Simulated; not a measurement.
# Bi2Te2PbS2 (R-3m): G0W0 under other settings

Aim: change settings of a G0W0 run on Bi2Te2PbS2 (R-3m) and see what moves.

Program: an electronic-structure code. Level of theory: G0W0 on PBE, plane waves, PAW. Results are calculated unless marked as measured.

## Step 1: Starting point

Symmetry: R-3m, No. 166, trigonal system. The conventional cell has a = 4.270 Å, b = 4.270 Å, c = 40.413 Å, α = 90.00°, β = 90.00°, γ = 120.00°. Bi has 3 S at 3.02 Å and 3 Te at 3.04 Å nearest. Nearest to Te lie 3 Bi at 3.04 Å. Nearest to Pb lie 6 S at 2.99 Å. Nearest to S lie 3 Pb at 2.99 Å and 3 Bi at 3.02 Å. Farther neighbours and most contacts between anions are not listed.

The cell and positions come from the Crystallography Open Database and are kept as given unless a step says otherwise. Spin-orbit coupling is left out unless a step names it. The default PAW set here is soft_2. Its files were made with PBE.

## Step 2: The base run: 4×4×4 mesh, 587 empty bands, screening to 114 eV

Now the one-shot GW correction: screening in the RPA, then the self-energy of the levels asked for.

input.yaml

```yaml
crystal:
  lattice:
    - [2.13505, 1.2326716922, 13.4709566667]
    - [-2.13505, 1.2326716922, 13.4709566667]
    - [0.0, -2.4653433845, 13.4709566667]
  atoms:
    - { symbol: Bi, position: [0.58139, 0.58139, 0.58139] }
    - { symbol: Bi, position: [0.41861, 0.41861, 0.41861] }
    - { symbol: Te, position: [0.87066, 0.87066, 0.87066] }
    - { symbol: Te, position: [0.12934, 0.12934, 0.12934] }
    - { symbol: Pb, position: [0.0, 0.0, 0.0] }
    - { symbol: S, position: [0.29134, 0.29134, 0.29134] }
    - { symbol: S, position: [0.70866, 0.70866, 0.70866] }
kpoints:
  mp_grid: { grid: [4, 4, 4] }
hamiltonian:
  xc: pbe
scf:
  occupations: { method: fixed }
gw:
  n_empty_bands: 587
  ecut_chi: 114
  qp_bands: [v2, c2]
  qp_kpoints: band_edges
  screening: { model: contour_deformation }
```

Launch:

```console
dft run input.yaml --threads 3 --pin off --max-ram 64512MiB --backend cuda --events-out ev --progress --plain --runs-dir out --devices 1 --max-vram 24GiB  # rebuilt from the run's record
```

Numbers of over 12 decimals in the logs are rounded to 6 here.

What it wrote:

```text
GPUs: using 1 of 1 available (devices: 1).
Engine: dft, x86_64-unknown-linux-gnu
Pseudopotentials: kind: paw
Pseudopotential: Bi, paw, valence charge 15, recommended cutoff 420 eV (normal), Bi.paw
Pseudopotential: Te, paw, valence charge 16, recommended cutoff 420 eV (normal), Te.paw
Pseudopotential: Pb, paw, valence charge 14, recommended cutoff 420 eV (normal), Pb.paw
Pseudopotential: S, paw, valence charge 6, recommended cutoff 420 eV (normal), S.paw
Functional definition: PBE
  parameter kappa = 0.804
  parameter beta = 0.066725
  exchange = pbe_x(kappa = kappa, mu = beta*pi^2/3)
  correlation = pbe_c(beta = beta)
device memory: the entry about to start is reckoned to put 5.3 GiB on a device that reports 32.7 GiB free (of which the cap on the GPU budget leaves the run 24.0 GiB)
GPU FFT provider: cuFFT
GPU libraries: cuBLAS 13.8.2, cuFFT 12.4.0, cuSOLVER 12.3.4
Crystal: 7 atoms, lattice volume = 212.718 Å³
Basis set: ecut = 420 eV, 4143 PW (Γ)
Bands: 53, of which v1, the nominal top of the filled ones, is band 44 counted from 1 (43 counted from 0)
Symmetry: 12 space group operations
Space group: R-3m (ITA 166), of the structure as read, at distance tolerance 6.0e-5 Å
k-points: 13 of 64
Non-local potential: Bi, projectors of the file, l = 0: 2, l = 1: 2, l = 2: 2, l = 3: 2
Non-local potential: Te, projectors of the file, l = 0: 2, l = 1: 2, l = 2: 2, l = 3: 2
Non-local potential: Pb, projectors of the file, l = 0: 2, l = 1: 2, l = 2: 2, l = 3: 2
Non-local potential: S, projectors of the file, l = 0: 2, l = 1: 2, l = 2: 2
PAW form: soft (Blöchl's): semilocal exchange-correlation on the pseudo side does not see the compensation charge
PAW one-centre angular grid: Bi, 590 points (default); XC on 64 Gauss nodes
PAW one-centre angular grid: Te, 590 points (default); XC on 64 Gauss nodes
PAW one-centre angular grid: Pb, 590 points (default); XC on 64 Gauss nodes
PAW one-centre angular grid: S, 110 points (default); XC on 64 Gauss nodes
Initial density: superposition of atomic densities (neutral atoms: chi_scale 0, normalization atom), corrected by the library's trained network
Initial wavefunctions: pseudopotential atomic-orbital guess
GPU buffer pool allocated for 884736 grid points (all kernels)
GPU transforms: local potential and band sums: pruned to the plane-wave sphere, on 96×96×96
Functional: x = pbe(κ = 0.804, μ = 0.219515), c = pbe(β = 0.066725)
SCF iter   1: F=—  HF=-52466.098427 eV  |F-HF|=—  |Δ(HF+E_count)|=         —  Δρ=9.81e-4  dr2=2.97e-3  ethr=1.77e-3  ⟨swp⟩=5.0  Hψ=2333  notcnv=0  defer=76
preconditioner: auto → Resta (q_TF=auto, 2.355 Å⁻¹)  ε∞=3.7  [insulator: Δε(μ)=0.336 eV  Ē_g=10.652 eV  n_scr=52 (ndim 8)  ℏωp=17.6 eV  f_vac=0.012  ε∞_Penn≈3.7]
[...]
k-point 12: bands = [... 40 lower, 7.3281, 7.5599, 7.5599, 8.3728, 8.7087, 9.7526, 9.7526, 9.9091, ... 5 higher]
--- G₀W₀: contour deformation, 8 samples at zero and on the imaginary axis and 1 off it, 64 q-points, 587 empty bands' worth ---
  eigenvalues of the whole cell's RPA ε∞ on this k-mesh (on a slab, of 1 + 4πα/V) = 20.1147, 20.1147, 30.3797; static W/v taken at q = 0 is 0.112552
  gw.qp_kpoints: band_edges: 9 of 13 stored k-points solved, in 1 pass; an edge of the gap read off the rows below is read off those points alone
    valence top: of the k-points left out ik 3 came nearest to being solved in a further pass, in band 44 (counted from 1, as in the quasiparticle table): it holds the edge there only if its correction is more favourable than any solved in that band by at least 0.630 eV; those differ by 0.084 eV
    conduction bottom: of the k-points left out ik 9 came nearest to being solved in a further pass, in band 45 (counted from 1, as in the quasiparticle table): it holds the edge there only if its correction is more favourable than any solved in that band by at least 0.809 eV; those differ by 0.077 eV
  `?` marks the rows in doubt; gw_qp.tsv's column doubts and the gw_qp event give each row's grounds
    ik  band        ε_KS         Σx   Σc(E_QP)       V_xc       Z   E_QP_lin       E_QP  E_QP is
     0    43      7.5014   -15.5850     1.1911   -13.9552  0.7523     7.0565     7.0626  root
     0    44      7.9400   -14.0479     0.2302   -13.4987  0.7561     7.6156     7.6210  root ?
     0    45      9.1862   -10.1383    -2.9381   -12.9959  0.7568     9.1063     9.1056  root
     0    46      9.6653   -10.0577    -3.3506   -13.4082  0.8096     9.6652     9.6652  root
     1    43      7.5140   -15.6078     1.0015   -14.2128  0.7472     7.1567     7.1205  root ?
     1    44      7.8173   -15.6903     0.8303   -14.5399  0.7477     7.4930     7.4972  root ?
     1    45      9.6791   -10.1060    -3.1748   -13.2711  0.7679     9.6694     9.6695  root
     1    46     10.0164    -9.7123    -3.3410   -13.0491  0.7654    10.0121    10.0121  root
     2    43      6.9635   -14.7838     1.0531   -13.3100  0.7724     6.5603     6.5427  root
     2    44      7.5587   -15.9895     0.9287   -14.7402  0.7564     7.2330     7.2379  root
     2    45      9.7100    -9.1983    -3.2150   -12.3600  0.7756     9.6567     9.6567  root
[...]
6    44      7.8135   -15.7605     0.6741   -14.7022  0.7628     7.4771     7.4294  root ?
[...]
7    44      8.1369   -14.2180    -0.0498   -13.9677  0.7640     7.8410     7.8369  root ?
[...]
8    44      8.0476   -16.0044     0.7311   -14.9523  0.7615     7.7225     7.7265  root ?
[...]
11    43      7.6784   -16.3918     1.1449   -14.8542  0.7521     7.3223     7.2857  root ?
[...]
11    46     10.1540    -9.4860    -3.4060   -12.9216  0.7808    10.1835    10.1836  root
    12    43      7.5599   -15.7774     1.2193   -14.1180  0.7529     7.1141     7.1198  root
    12    44      8.3728   -15.1568     0.0206   -14.8212  0.7718     8.0595     8.0578  root ?
    12    45      8.7087    -9.4929    -2.7260   -12.1520  0.7944     8.6416     8.6418  root
    12    46      9.7526    -9.5522    -3.2821   -12.8445  0.7763     9.7627     9.7627  root
[key lines of the parts left out:]
SCF converged after 7 iterations
Free energy (F): -52466.096199 eV
Fermi energy:    8.372773 eV
```

Wall time 75 s (1 × NVIDIA H100 80GB HBM3 (shared by 3 runs) with 3 threads of AMD EPYC 7R13 (Zen 3), shared host); peak memory 2.8 GiB.

The column dr2 measures how far the density is from self-consistency, as an energy; F and HF (Harris–Foulkes) agree once it is small.

Numbers from this step:

| Item | Value |
| --- | --- |
| bands summed | 631 |
| RPA ε∞ on this mesh (eigenvalues) | 20.11, 20.11, 30.38 |
| plane waves in the screening matrix | 599 |
| q-points in the mesh | 64 |
| G0W0 gap on the mesh | 0.5840 eV |
| k of the valence top | -0.5, -0.5, -0.5 |
| k of the conduction bottom | -0.5, -0.5, -0.5 |
| starting gap on the mesh | 0.3359 eV |
| Z at the valence top | 0.7718 |
| Z at the conduction bottom | 0.7944 |
| least direct G0W0 gap on the computed points | 0.5840 eV |

The gap on the mesh goes from 0.34 eV to 0.58 eV, a correction of +0.25 eV. The program marks an edge row as in doubt. Between the two edge states, bare exchange in place of the xc potential would open the gap by 2.99 eV, and correlation takes back 2.75 eV.

## Step 3: Variant: wider window of levels

Changes to input.yaml since step 2:

```diff
@@ -20,6 +20,6 @@
 gw:
-  n_empty_bands: 587
-  ecut_chi: 114
-  qp_bands: [v2, c2]
-  qp_kpoints: band_edges
+  n_empty_bands: 483
+  ecut_chi: 100
+  qp_bands: [v8, c4]
+  qp_kpoints: [[0, 0, 0]]
   screening: { model: contour_deformation }
```

What it wrote:

```text
GPUs: using 1 of 1 available (devices: 1).
[...]
GPU FFT provider: cuFFT
GPU libraries: cuBLAS 13.8.2, cuFFT 12.4.0, cuSOLVER 12.3.4
Crystal: 7 atoms, lattice volume = 212.718 Å³
Basis set: ecut = 420 eV, 4143 PW (Γ)
Bands: 53, of which v1, the nominal top of the filled ones, is band 44 counted from 1 (43 counted from 0)
[... 1 set-up line as in the run before ...]
[...]
k-points: 13 of 64
[...]
GPU buffer pool allocated for 884736 grid points (all kernels)
[...]
SCF iter   1: F=—  HF=-52466.098427 eV  |F-HF|=—  |Δ(HF+E_count)|=         —  Δρ=9.81e-4  dr2=2.97e-3  ethr=1.77e-3  ⟨swp⟩=5.0  Hψ=2333  notcnv=0  defer=76
[...]
SCF iter   7: F=-52466.096199 eV  HF=-52466.096199 eV  |F-HF|=6.40e-9  |Δ(HF+E_count)|=   4.93e-7  Δρ=3.46e-6  dr2=3.17e-8  ethr=1.14e-10  ⟨swp⟩=11.4  Hψ=3060  notcnv=0
SCF 1 converged in 7 iterations: F = -52466.096199 eV  dr2 = 3.17e-8
[...]
NSCF: frozen V_eff on 13 k-points
[...]
G₀W₀ screening: q 1/13
[... further progress lines ...]
[...]
SCF converged after 7 iterations
Free energy (F): -52466.096199 eV
[...]
Internal energy: -52466.096199 eV  (E = F + TS)
E sigma→0 (E₀):  -52466.096199 eV
Fermi energy:    8.372773 eV
[...]
--- Band table (eV; the first three rows and the last of 13) ---
  k-point 0: bands = [... 40 lower, 7.4981, 7.5014, 7.5014, 7.9400, 9.1862, 9.6653, 9.9658, 9.9658, ... 5 higher]
  k-point 1: bands = [... 40 lower, 7.0159, 7.2164, 7.5140, 7.8173, 9.6791, 10.0164, 10.3787, 10.9024, ... 5 higher]
  k-point 2: bands = [... 40 lower, 6.8253, 6.8974, 6.9635, 7.5587, 9.7100, 10.2135, 10.4193, 10.7101, ... 5 higher]
  k-point 12: bands = [... 40 lower, 7.3281, 7.5599, 7.5599, 8.3728, 8.7087, 9.7526, 9.7526, 9.9091, ... 5 higher]
[...]
0    37      6.3584   -17.2612     2.4716   -14.4859  0.7142     6.0534     6.0547  root
     0    38      6.4916   -17.2405     2.2926   -14.6861  0.7126     6.2304     6.2297  root ?
     0    39      7.3772   -15.8318     1.4170   -14.0031  0.7431     6.9834     6.9655  root ?
     0    40      7.3772   -15.8318     1.4170   -14.0031  0.7431     6.9834     6.9655  root ?
     0    41      7.4981   -16.4966     0.9952   -15.2855  0.7805     7.2881     7.2822  root
     0    42      7.5014   -15.5850     1.2183   -13.9552  0.7526     7.1089     7.0899  root ?
     0    43      7.5014   -15.5850     1.2183   -13.9552  0.7526     7.1089     7.0899  root ?
     0    44      7.9400   -14.0479     0.1941   -13.4987  0.7565     7.6664     7.5849  root ?
     0    45      9.1862   -10.1383    -2.8903   -12.9959  0.7574     9.1537     9.1534  root
     0    46      9.6653   -10.0577    -3.2945   -13.4082  0.8118     9.7205     9.7213  root
     0    47      9.9658    -9.6415    -3.3408   -13.0478  0.7663    10.0313    10.0313  root
     0    48      9.9658    -9.6415    -3.3408   -13.0478  0.7663    10.0313    10.0313  root
```

It took 41 s on 1 × NVIDIA H100 80GB HBM3 (shared by 3 runs) with 3 threads; peak memory 2 GiB.

The G0W0 gap over the points asked for is 1.569 eV.

Absolute levels on the run's own zero. QP, by row:

| k index | band | KS (eV) | Sigma_x (eV) | Sigma_c (eV) | Vxc (eV) | Z | QP linearised (eV) | QP (eV) | source | doubts |
| --- | --- | --- | --- | --- | --- | --- | --- | --- | --- | --- |
| 0 | 37 | 6.358 | -17.26 | 2.472 | -14.49 | 0.7142 | 6.053 | 6.055 | root |  |
| 0 | 38 | 6.492 | -17.24 | 2.293 | -14.69 | 0.7126 | 6.23 | 6.23 | root | sigma_c_rises |
| 0 | 39 | 7.377 | -15.83 | 1.417 | -14 | 0.7431 | 6.983 | 6.965 | root | sigma_c_rises |
| 0 | 40 | 7.377 | -15.83 | 1.417 | -14 | 0.7431 | 6.983 | 6.965 | root | sigma_c_rises |
| 0 | 41 | 7.498 | -16.5 | 0.9952 | -15.29 | 0.7805 | 7.288 | 7.282 | root |  |
| 0 | 42 | 7.501 | -15.59 | 1.218 | -13.96 | 0.7526 | 7.109 | 7.09 | root | sigma_c_rises |
| 0 | 43 | 7.501 | -15.59 | 1.218 | -13.96 | 0.7526 | 7.109 | 7.09 | root | sigma_c_rises |
| 0 | 44 | 7.94 | -14.05 | 0.1941 | -13.5 | 0.7565 | 7.666 | 7.585 | root | sigma_c_rises |
| 0 | 45 | 9.186 | -10.14 | -2.89 | -13 | 0.7574 | 9.154 | 9.153 | root |  |
| 0 | 46 | 9.665 | -10.06 | -3.295 | -13.41 | 0.8118 | 9.72 | 9.721 | root |  |
| 0 | 47 | 9.966 | -9.642 | -3.341 | -13.05 | 0.7663 | 10.03 | 10.03 | root |  |
| 0 | 48 | 9.966 | -9.642 | -3.341 | -13.05 | 0.7663 | 10.03 | 10.03 | root |  |

Against the base:

| setting | base | variant |
| --- | --- | --- |
| empty bands | 587 | 483 |
| screening cutoff (eV) | 114 | 100 |
| levels asked | v2 to c2 | v8 to c4 |
| points asked | band edges | [[0, 0, 0]] |

| quantity | variant | base |
| --- | --- | --- |
| least direct G0W0 gap on the computed points | 1.569 | 0.584 |

## Step 4: What came out

| Quantity | Value |
| --- | --- |
| base | 0.58 eV, 75 s |
| wider window of levels | 1.57 eV (at Γ alone), 41 s |

**Reading.** Wider window of levels: the direct gap at Γ is 1.57 eV. The variant differs from the base in empty bands, screening cutoff, levels asked and points asked together, so the change can't be laid to one of them. All runs here use a coarse mesh and modest cutoffs; they test settings and are not final values. The many-body steps are scalar-relativistic: spin-orbit coupling is not in them. The program marks a band-edge row as in doubt, so the gap is less sure than its digits.

[Paths, hosts, dates, memory and timing lines, banners, echoed tables and standing remarks are left out of the program output.]

[Logs are printed without paths, hosts, clocks, repeated set-up lines and the standing remarks that a program may print on its own settings, such as how far it seeks lower states.]

[Runs of the session that timed out or met a known fault of the program may be left out.]

[Cells called generated may have been cut or substituted from an entry of the Crystallography Open Database or the Materials Project.]

[Hosts, paths, dates, database ids (printed as entryN), source tags and the programs' standing remarks are cut or masked in the printed files.]
